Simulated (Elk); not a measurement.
# CsH (Pm-3m): optical spectra by all-electron TDDFT kernels and BSE

Wanted: ε₂ and ε(0) of CsH (Pm-3m) at five levels, with cost.

Calculated with Elk 11.2.3 (patched build); LDA with a scissors shift, linear response and BSE, all-electron APW+lo.

**1. The structure**

The structure is cubic, space group Pm-3m (No. 221). Conventional cell: a = 3.818 Å, b = 3.818 Å, c = 3.818 Å, α = 90.00°, β = 90.00°, γ = 90.00°. Cs has 8 H at 3.31 Å nearest. Nearest to H lie 8 Cs at 3.31 Å. Farther neighbours are not listed.

The cell and positions are those that the Materials Project relaxed with its own functionals (PBE, PBE+U or r2SCAN), kept fixed. Spin-orbit coupling is left out unless a step names it.

**2. Ground state**

Contents of elk.in:

```
tasks
  0

xctype
  3

rgkmax
  8.5

gmaxvr
  18.0

lmaxapw
  10

lmaxo
  8

nxlo
  2

lorbcnd
  .true.

autolinengy
  .true.

tshift
  .false.

ngridk
  6 6 6

swidth
  0.0005

maxscl
  80

sppath
  './'

avec
  7.2157463725 0.0000000000 0.0000000000
  0.0000000000 7.2157463725 0.0000000000
  0.0000000000 0.0000000000 7.2157463725

atoms
  2
  'Cs.in'
  1
  0.0000000000 0.0000000000 0.0000000000
  'H.in'
  1
  0.5000000000 0.5000000000 0.5000000000
```

Launch:

```console
> OMP_NUM_THREADS=4 elk > log
```

Numbers of over 12 decimals in the logs are rounded to 6 here.

What it wrote:

```text
┌─────────────────────────┐
│ Elk code version 11.2.3 │
└─────────────────────────┘

All units are atomic (Hartree, Bohr, etc.)

┌─────────────────────────────────────────────────┐
│ Ground-state run starting from atomic densities │
└─────────────────────────────────────────────────┘

Lattice vectors :
   7.215746372       0.000000000       0.000000000
   0.000000000       7.215746372       0.000000000
   0.000000000       0.000000000       7.215746372

Reciprocal lattice vectors :
  0.8707602766       0.000000000       0.000000000
   0.000000000      0.8707602766       0.000000000
   0.000000000       0.000000000      0.8707602766

Unit cell volume      :    375.7022354
Brillouin zone volume :   0.6602308691

Muffin-tin inner radius fraction :   0.1000000000E-01

Nuclei treated as point charges

Species : 1 (Cs)
 parameters loaded from : Cs.in
 name : caesium
 nuclear charge    :   -55.00000000
 electronic charge :    55.00000000
 atomic mass :    242271.8146
 muffin-tin radius :    2.800000000
 number of radial points in muffin-tin :    697
 inner part over the whole radius :   0.9860525787E-02
 number on inner part of muffin-tin    :    498
 approximate nuclear radius :   0.9115647269E-04
 number of mesh points to nuclear radius :    252
 atomic positions (lattice), magnetic fields (Cartesian) :
  1 :   0.00000000  0.00000000  0.00000000    0.00000000  0.00000000  0.00000000

Species : 2 (H)
 parameters loaded from : H.in
 name : hydrogen
 nuclear charge    :   -1.000000000
 electronic charge :    1.000000000
 atomic mass :    1837.362221
 muffin-tin radius :    1.400000000
 number of radial points in muffin-tin :    197
 inner part over the whole radius :   0.9377970090E-02
 number on inner part of muffin-tin    :    129
 approximate nuclear radius :   0.2766748019E-04
 number of mesh points to nuclear radius :     39
 atomic positions (lattice), magnetic fields (Cartesian) :
  1 :   0.50000000  0.50000000  0.50000000    0.00000000  0.00000000  0.00000000

Total number of atoms per unit cell :    2
Total muffin-tin volume :    103.4463629
 ratio of muffin-tin to unit cell volume :   0.2753413558

Spin treatment :
 spin-unpolarised

Number of Bravais lattice symmetries :   48
Number of crystal symmetries         :   48
Crystal has inversion symmetry
Real symmetric eigensolver will be used

k-point grid :      6     6     6
k-point offset :    0.000000000       0.000000000       0.000000000
k-point set is reduced with full crystal symmetry group
Total number of k-points :       20

Muffin-tin radius times maximum |G+k| :    8.500000000
 using average radius
Maximum |G+k| for APW functions       :    4.047619048
Maximum (1/2)|G+k|²                   :    8.191609977
Maximum |G| for potential and density :    18.00000000
Constant for pseudocharge density :   13
 order of it for each species :   20  20
[...]
│ Loop number : 1 │
└─────────────────┘

Energies :
 Fermi                       :    -0.46095190025914E-01
 sum of occupied eigenvalues :     -4782.4445388332
 electron kinetic            :      8285.4996103608
 core electron kinetic       :      8046.8725719915
 Coulomb                     :     -15883.699160328
 Coulomb potential           :     -12819.778941823
 nuclear-nuclear             :     -601.03797185749
 electron-nuclear            :     -17751.746819078
 Hartree                     :      2469.0856306080
 Madelung                    :     -9473.8096894166
 xc potential                :     -248.16520737145
 exchange                    :     -181.51282480458
 correlation                 :     -5.352385
 electron entropic           :    -0.10239440984899E-11
 total energy                :     -7785.0647600480

Difference between fixed linearisation and Fermi energies (dlefe) :  -0.1786362416

Density of states at Fermi energy :   0.1999812997E-06
 (states/Hartree/unit cell)

Estimated indirect band gap :   0.1494273976
 from k-point 4 to k-point 4
Estimated direct band gap   :   0.1494273976
 at k-point 4

Charges :
 core                        :    36.00000000
 valence                     :    20.00000000
 interstitial                :    2.272273738
 muffin-tins (core leakage)
  species : 1 (Cs)
   atom 1                    :    52.90049026     (  0.9125517884E-05)
  species : 2 (H)
   atom 1                    :   0.8272359972     (   0.000000000    )
 total in muffin-tins        :    53.72772626
 total calculated charge     :    55.99999417
 total charge                :    56.00000000
 error                       :   0.5825335940E-05

[... loops left out ...]

┌──────────────────┐
│ Loop number : 14 │
└──────────────────┘

Energies :
 Fermi                       :     0.131489
 sum of occupied eigenvalues :     -4778.6411168081
 electron kinetic            :      8287.3024382846
 core electron kinetic       :      8047.2465274596
 Coulomb                     :     -15885.167971333
 Coulomb potential           :     -12818.014247781
 nuclear-nuclear             :     -601.03797185749
 electron-nuclear            :     -17756.694859540
 Hartree                     :      2472.5648600644
 Madelung                    :     -9476.1608474421
 xc potential                :     -247.92930731172
 exchange                    :     -181.56029819745
 correlation                 :     -5.352688
 electron entropic           :    -0.96708590121105E-12
 total energy                :     -7784.7785189381

Difference between fixed linearisation and Fermi energies (dlefe) :  -0.2511025320

Density of states at Fermi energy :   0.1999781750E-06
 (states/Hartree/unit cell)

Estimated indirect band gap :   0.8444759392E-01
 from k-point 20 to k-point 4
Estimated direct band gap   :   0.9133354179E-01
 at k-point 20

Charges :
 core                        :    36.00000000
 valence                     :    20.00000000
 interstitial                :    2.320133041
 muffin-tins (core leakage)
  species : 1 (Cs)
   atom 1                    :    53.02023587     (  0.8747824126E-05)
  species : 2 (H)
   atom 1                    :   0.6596310915     (   0.000000000    )
 total in muffin-tins        :    53.67986696
 total calculated charge     :    55.99999118
 total charge                :    56.00000000
 error                       :   0.8820593088E-05

┌──────────────────────────────┐
│ Self-consistent loop stopped │
└──────────────────────────────┘

Wrote STATE.OUT
```

Wall time 13 s (4 threads of Arm Neoverse V1, shared host); peak memory 0.2 GiB; 40 s of CPU time.

Gap 2.30 eV, least direct gap 2.49 eV on this mesh.

**3. TB09 potential**

The TB09 potential is fitted to give wider gaps than a GGA at the cost of a density functional; the difference of the two least direct gaps sets the scissors shift.

elk.in, as its differences from that of step 2:

```diff
@@ -4,3 +4,3 @@
 xctype
-  3
+  100 208 12
 
@@ -18,9 +18,3 @@
 
-nxlo
-  2
-
 lorbcnd
-  .true.
-
-autolinengy
   .true.
@@ -37,3 +31,12 @@
 maxscl
-  80
+  35
+
+mixtype
+  3
+
+epspot
+  1.e-5
+
+epsengy
+  1.0
```

Launch:

```console
> OMP_NUM_THREADS=4 elk > log
```

What it wrote:

```text
┌─────────────────────────┐
│ Elk code version 11.2.3 │
└─────────────────────────┘

All units are atomic (Hartree, Bohr, etc.)

┌─────────────────────────────────────────────────┐
│ Ground-state run starting from atomic densities │
└─────────────────────────────────────────────────┘

Lattice vectors :
   7.215746372       0.000000000       0.000000000
   0.000000000       7.215746372       0.000000000
   0.000000000       0.000000000       7.215746372

Reciprocal lattice vectors :
  0.8707602766       0.000000000       0.000000000
[...]
valence                     :    20.00000000
 interstitial                :    2.103962997
 muffin-tins (core leakage)
  species : 1 (Cs)
   atom 1                    :    53.09765867     (  0.1131654108E-04)
  species : 2 (H)
   atom 1                    :   0.7983783361     (   0.000000000    )
 total in muffin-tins        :    53.89603700
 total calculated charge     :    55.99999239
 total charge                :    56.00000000
 error                       :   0.7611689448E-05

Tran-Blaha '09 constant c :    1.254545479

┌──────────────────────────────┐
│ Self-consistent loop stopped │
└──────────────────────────────┘

Wrote STATE.OUT
[key lines of the parts left out:]
total energy                :     -7597.5898047379
```

The job ended after 60 s (4 threads; peak memory 0.21 GiB).

Gap 3.95 eV, least direct gap 3.95 eV on this mesh. The potential's own target was not met, but the gap had settled. The shift taken is 1.469 eV.

**4. Shifted mesh for spectra**

Spectra converge faster on a mesh shifted off the symmetry points, so the states are solved again there.

elk.in, as its differences from that of step 3:

```diff
@@ -4,3 +4,3 @@
 xctype
-  100 208 12
+  3
 
@@ -18,3 +18,9 @@
 
+nxlo
+  2
+
 lorbcnd
+  .true.
+
+autolinengy
   .true.
@@ -25,3 +31,3 @@
 ngridk
-  6 6 6
+  4 4 4
 
@@ -31,12 +37,9 @@
 maxscl
-  35
+  80
 
-mixtype
-  3
+vkloff
+  0.05 0.15 0.25
 
-epspot
-  1.e-5
-
-epsengy
-  1.0
+nempty
+  10
```

Launch:

```console
> OMP_NUM_THREADS=4 elk > log
```

What it wrote:

```text
┌─────────────────────────┐
│ Elk code version 11.2.3 │
└─────────────────────────┘

All units are atomic (Hartree, Bohr, etc.)

┌─────────────────────────────────────────────────┐
│ Ground-state run starting from atomic densities │
└─────────────────────────────────────────────────┘

Lattice vectors :
   7.215746372       0.000000000       0.000000000
   0.000000000       7.215746372       0.000000000
   0.000000000       0.000000000       7.215746372

Reciprocal lattice vectors :
  0.8707602766       0.000000000       0.000000000
[...]
Charges :
 core                        :    36.00000000
 valence                     :    20.00000000
 interstitial                :    2.319944932
 muffin-tins (core leakage)
  species : 1 (Cs)
   atom 1                    :    53.02030354     (  0.8747893290E-05)
  species : 2 (H)
   atom 1                    :   0.6597515270     (   0.000000000    )
 total in muffin-tins        :    53.68005507
 total calculated charge     :    55.99999415
 total charge                :    56.00000000
 error                       :   0.5846099043E-05

┌──────────────────────────────┐
│ Self-consistent loop stopped │
└──────────────────────────────┘

Wrote STATE.OUT
[key lines of the parts left out:]
total energy                :     -7784.7784928695
```

Wall time 33 s (4 threads); peak memory 0.21 GiB.

Gap 2.56 eV, least direct gap 2.67 eV on this mesh.

**5. Independent particles**

The simplest spectrum: a sum over transitions, no local fields.

elk.in, as its differences from that of step 4:

```diff
@@ -1,3 +1,4 @@
 tasks
-  0
+  120
+  121
 
@@ -33,8 +34,2 @@
 
-swidth
-  0.0005
-
-maxscl
-  80
-
 vkloff
@@ -44,2 +39,20 @@
   10
+
+swidth
+  0.00551
+
+scissor
+  0.05397
+
+gmaxrf
+  2.5
+
+wplot
+  259 100 0
+  0.0 0.4760
+
+optcomp
+  1 1
+  2 2
+  3 3
```

Launch:

```console
> OMP_NUM_THREADS=4 elk > log
```

What it wrote:

```text
┌─────────────────────────────────┐
│ Elk code version 11.2.3 started │
└─────────────────────────────────┘

┌────────────────────┐
│ Current task : 120 │
└────────────────────┘

Info(genpmat): 1 of 64 k-points
Info(genpmat): 3 of 64 k-points
[... further progress lines ...]

Info(writepmat):
 momentum matrix elements written to file PMAT.OUT

┌────────────────────┐
│ Current task : 121 │
└────────────────────┘
Info(dielectric): 1 of 64 k-points
Info(dielectric): 2 of 64 k-points
[... further progress lines ...]

Info(dielectric):
 dielectric tensor written to EPSILON_ij.OUT
 optical conductivity written to SIGMA_ij.OUT
 for components
  i = 1, j = 1
  i = 2, j = 2
  i = 3, j = 3

┌──────────────────┐
│ Elk code stopped │
└──────────────────┘
```

Wall time 1.6 s (4 threads); peak memory 0.14 GiB.

ε(0) = 3.51, tallest peak 5.39 at 6.15 eV.

**6. RPA with local fields**

Local fields come in through the Hartree kernel.

elk.in, as its differences from that of step 5:

```diff
@@ -1,4 +1,3 @@
 tasks
-  120
-  121
+  320
 
@@ -47,3 +46,3 @@
 gmaxrf
-  2.5
+  1.5
 
@@ -57,2 +56,5 @@
   3 3
+
+fxctype
+  1
```

Launch:

```console
> OMP_NUM_THREADS=4 elk > log
```

What it wrote:

```text
┌─────────────────────────────────┐
│ Elk code version 11.2.3 started │
└─────────────────────────────────┘

┌────────────────────┐
│ Current task : 320 │
└────────────────────┘
Info(tddftlr): 1 of 64 k-points
Info(tddftlr): 2 of 64 k-points
[... further progress lines ...]

Info(tddftlr):
 Dielectric tensor written to EPSILON_TDDFT_ij.OUT
 Inverse written to EPSINV_TDDFT_ij.OUT
 Macroscopic part written to EPSM_TDDFT_ij.OUT
 for components
  i = 1, j = 1
  i = 2, j = 2
  i = 3, j = 3

 Faraday angle parameters Δδ and Δβ written to FARADAY.OUT
 MOKE Kerr angle written to KERR_TDDFT.OUT
 Magnetic linear dichroism (MLD) spectrum written to MLD.OUT

 Note that the q-vector is zero and therefore the head of the
 tensor is a 3 × 3 matrix and the wings are 3 × ngrf matrices

┌──────────────────┐
│ Elk code stopped │
└──────────────────┘
```

Wall time 4.2 s (4 threads); peak memory 0.15 GiB.

ε(0) = 3.14, tallest peak 4.71 at 6.30 eV.

**7. Bootstrap kernel**

The bootstrap kernel is long-ranged and tied to the screening, and can bind an exciton.

elk.in, as its differences from that of step 6:

```diff
@@ -58,3 +58,3 @@
 fxctype
-  1
+  210
```

Launch:

```console
> OMP_NUM_THREADS=4 elk > log
```

What it wrote:

```text
┌─────────────────────────────────┐
│ Elk code version 11.2.3 started │
└─────────────────────────────────┘

┌────────────────────┐
│ Current task : 320 │
└────────────────────┘
Info(tddftlr): 1 of 64 k-points
Info(tddftlr): 2 of 64 k-points
[... further progress lines ...]
Info(tddftlr): done 10 bootstrap iterations
 head of matrix v⁻¹⸍² f_xc v⁻¹⸍² :   0.2224336084
  multiplied by -4π gives α :   -2.795183160

Info(tddftlr):
 Dielectric tensor written to EPSILON_TDDFT_ij.OUT
 Inverse written to EPSINV_TDDFT_ij.OUT
 Macroscopic part written to EPSM_TDDFT_ij.OUT
 for components
  i = 1, j = 1
  i = 2, j = 2
  i = 3, j = 3

 Faraday angle parameters Δδ and Δβ written to FARADAY.OUT
 MOKE Kerr angle written to KERR_TDDFT.OUT
 Magnetic linear dichroism (MLD) spectrum written to MLD.OUT

 Note that the q-vector is zero and therefore the head of the
 tensor is a 3 × 3 matrix and the wings are 3 × ngrf matrices

┌──────────────────┐
│ Elk code stopped │
└──────────────────┘
```

The job ended after 4.3 s (4 threads; peak memory 0.15 GiB; 15 s of CPU time).

ε(0) = 3.67, tallest peak 6.55 at 5.60 eV.

**8. Adiabatic LDA kernel**

A local kernel lacks the 1/q² term that binds excitons in a solid.

elk.in, as its differences from that of step 7:

```diff
@@ -58,3 +58,3 @@
 fxctype
-  210
+  3
```

Launch:

```console
> OMP_NUM_THREADS=4 elk > log
```

What it wrote:

```text
┌─────────────────────────────────┐
│ Elk code version 11.2.3 started │
└─────────────────────────────────┘

┌────────────────────┐
│ Current task : 320 │
└────────────────────┘
Info(tddftlr): 1 of 64 k-points
Info(tddftlr): 2 of 64 k-points
[... further progress lines ...]

Info(tddftlr):
 Dielectric tensor written to EPSILON_TDDFT_ij.OUT
 Inverse written to EPSINV_TDDFT_ij.OUT
 Macroscopic part written to EPSM_TDDFT_ij.OUT
 for components
  i = 1, j = 1
  i = 2, j = 2
  i = 3, j = 3

 Faraday angle parameters Δδ and Δβ written to FARADAY.OUT
 MOKE Kerr angle written to KERR_TDDFT.OUT
 Magnetic linear dichroism (MLD) spectrum written to MLD.OUT

 Note that the q-vector is zero and therefore the head of the
 tensor is a 3 × 3 matrix and the wings are 3 × ngrf matrices

┌──────────────────┐
│ Elk code stopped │
└──────────────────┘
```

Wall time 6.1 s (4 threads); peak memory 0.15 GiB.

ε(0) = 3.35, tallest peak 5.45 at 6.15 eV.

**9. Inverse dielectric matrix**

The static inverse dielectric matrix screens the electron-hole attraction in the next steps.

elk.in, as its differences from that of step 8:

```diff
@@ -1,3 +1,3 @@
 tasks
-  320
+  180
 
@@ -46,3 +46,3 @@
 gmaxrf
-  1.5
+  2.5
 
@@ -56,5 +56,2 @@
   3 3
-
-fxctype
-  3
```

Launch:

```console
> OMP_NUM_THREADS=4 elk > log
```

What it wrote:

```text
┌─────────────────────────────────┐
│ Elk code version 11.2.3 started │
└─────────────────────────────────┘

┌────────────────────┐
│ Current task : 180 │
└────────────────────┘

Info(epsinv): 1 of 10 q-points
Info(epsinv): 2 of 10 q-points
[... further progress lines ...]

Info(writeepsinv):
 inverse RPA dielectric function, ϵ⁻¹(G,G',q,w), written to EPSINV.OUT

┌──────────────────┐
│ Elk code stopped │
└──────────────────┘
```

It took 74 s on 4 threads; peak memory 0.15 GiB.

**10. BSE**

Light makes an electron and a hole together. The Bethe-Salpeter equation adds their screened attraction and their exchange, in a window of bands around the gap.

elk.in, as its differences from that of step 9:

```diff
@@ -1,3 +1,5 @@
 tasks
-  180
+  185
+  186
+  187
 
@@ -57,2 +59,8 @@
 
+nvbse
+  3
+
+ncbse
+  3
+
 sppath
```

Launch:

```console
> OMP_NUM_THREADS=4 elk > log
```

What it wrote:

```text
┌─────────────────────────────────┐
│ Elk code version 11.2.3 started │
└─────────────────────────────────┘

┌────────────────────┐
│ Current task : 185 │
└────────────────────┘

Info(writehmlbse): setting up BSE Hamiltonian matrix
Info(hmlxbse): 1 of 64 k-points
Info(hmlxbse): 3 of 64 k-points
[... further progress lines ...]

Info(writehmlbse): BSE Hamiltonian matrix written to HMLBSE.OUT

┌────────────────────┐
│ Current task : 186 │
└────────────────────┘
Info(writeevbse): diagonalising the BSE Hamiltonian matrix

Info(writeevbse):
 BSE eigenvectors and eigenvalues written to EVBSE.OUT
 BSE eigenvalues written to EIGVAL_BSE.OUT

┌────────────────────┐
│ Current task : 187 │
└────────────────────┘

Info(dielectric_bse):
 dielectric tensor written to EPSILON_BSE_ij.OUT
 for components
  i = 1, j = 1
  i = 2, j = 2
  i = 3, j = 3

┌──────────────────┐
│ Elk code stopped │
└──────────────────┘
```

Wall time 43 s (4 threads); peak memory 0.16 GiB.

ε(0) = 3.47, tallest peak 8.02 at 3.40 eV; lowest state 3.374 eV.

The ε₂, BSE has structure finer than the step of the table below, so its rows give means over 0.5 eV, whole bins alone (the curve runs from 0 to 12.9 eV). Peaks (eV: height): 3.40: 8.02, 4.45: 6.59, 6.75: 1.88, 10.75: 5.35, 11.30: 3.48, 12.70: 1.96.

Broadening 0.15 eV; scissors 1.47 eV from TB09; shifted mesh; transition window only; mean of xx, yy and zz. Limits: finite bands, cutoff and mesh; coarse k mesh; exciton not shown settled in the k mesh. Table of ε₂, BSE by photon energy; means over each step:

photon energy (eV), ε₂, BSE and a bar:
```
      0.5       0.02 
      1.0       0.04 
      1.5       0.08 
      2.0       0.14 #
      2.5       0.32 ##
      3.0       1.50 ########
      3.5       5.76 ##############################
      4.0       2.51 #############
      4.5       5.79 ##############################
      5.0       3.71 ###################
      5.5       1.70 #########
      6.0       0.98 #####
      6.5       1.61 ########
      7.0       1.63 ########
      7.5       0.97 #####
      8.0       0.35 ##
      8.5       0.28 #
      9.0       0.14 #
      9.5       0.17 #
     10.0       0.33 ##
     10.5       2.25 ############
     11.0       3.20 #################
     11.5       2.20 ###########
     12.0       1.14 ######
     12.5       1.71 #########
```

**11. BSE, triplet (no exchange term)**

elk.in, as its differences from that of step 10:

```diff
@@ -65,2 +65,5 @@
 
+hxbse
+  .false.
+
 sppath
```

Launch:

```console
> OMP_NUM_THREADS=4 elk > log
```

What it wrote:

```text
┌─────────────────────────────────┐
│ Elk code version 11.2.3 started │
└─────────────────────────────────┘

┌────────────────────┐
│ Current task : 185 │
└────────────────────┘

Info(writehmlbse): setting up BSE Hamiltonian matrix
Info(hmldbse): 1 of 64 k-points
Info(hmldbse): 2 of 64 k-points
[... further progress lines ...]

Info(writehmlbse): BSE Hamiltonian matrix written to HMLBSE.OUT

┌────────────────────┐
│ Current task : 186 │
└────────────────────┘
Info(writeevbse): diagonalising the BSE Hamiltonian matrix

Info(writeevbse):
 BSE eigenvectors and eigenvalues written to EVBSE.OUT
 BSE eigenvalues written to EIGVAL_BSE.OUT

┌────────────────────┐
│ Current task : 187 │
└────────────────────┘

Info(dielectric_bse):
 dielectric tensor written to EPSILON_BSE_ij.OUT
 for components
  i = 1, j = 1
  i = 2, j = 2
  i = 3, j = 3

┌──────────────────┐
│ Elk code stopped │
└──────────────────┘
```

It took 33 s on 4 threads; peak memory 0.15 GiB.

The lowest triplet lies at 3.281 eV; without spin-orbit coupling triplets are dark, so no spectrum is read.

(Part 1 of 2 ends here.)

[Paths, hosts, dates, memory and timing lines, banners, echoed tables and standing remarks are left out of the program output.]

[Logs are printed without paths, hosts, clocks, repeated set-up lines and the standing remarks that a program may print on its own settings, such as how far it seeks lower states.]

[Runs of the session that timed out or met a known fault of the program may be left out.]

[Hosts, paths, dates, database ids (printed as entryN), source tags and the programs' standing remarks are cut or masked in the printed files.]
